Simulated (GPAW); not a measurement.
Planning a run of GPAW 26.7.0 on SrLi2SnS4 (I-42m). The input:

```python
import json
import numpy as np
from gpaw.mpi import world
from gpaw.response.g0w0 import G0W0

gw = G0W0('full.gpw',
    filename='gw',
    kpts=[0, 12],
    bands=(23, 27),
    ecut=30,
    nbands=65,
    integrate_gamma='WS',
    ppa=True)
gw.calculate()
res = {mode: {k: v for k, v in r.items() if k != 'sigma_eskwn'}
       for mode, r in gw.all_results.items()}

if world.rank == 0:
    with open('result.json', 'w') as f:
        json.dump(res, f, default=lambda x: x.tolist())
```

```sh
mpirun -n 4 gpaw python run.py
```

The stored states that it reads are on a 4×4×4 mesh. It takes space group I-42m (No. 121, tetragonal). Conventional cell: a = 6.659 Å, b = 6.659 Å, c = 7.918 Å, α = 90.00°, β = 90.00°, γ = 90.00°. Nearest to Li lie 4 S at 2.47 Å. Nearest to Sr lie 8 S at 3.08 to 3.25 Å. Nearest to Sn lie 4 S at 2.37 Å. Nearest to S lie 1 Sn at 2.37 Å and 2 Li at 2.47 Å and 2 Sr at 3.08 to 3.25 Å. Farther neighbours and most contacts between anions are not listed.

Q: How long will it take on 4 MPI ranks of Arm Neoverse V2, shared host, and how much memory?

It took 93 s; on shared hardware allow 46 s to 3.1 min. Peak host memory was 2.7 GiB.

The screening grows as filled bands × empty bands × pairs of k points, times the square of the screening basis for the matrix.

[Paths, hosts, dates, memory and timing lines, banners, echoed tables and standing remarks are left out of the program output.]

[Logs are printed without paths, hosts, clocks, repeated set-up lines and the standing remarks that a program may print on its own settings, such as how far it seeks lower states.]

[Runs of the session that timed out or met a known fault of the program may be left out.]

[Hosts, paths, dates, database ids (printed as entryN), source tags and the programs' standing remarks are cut or masked in the printed files.]
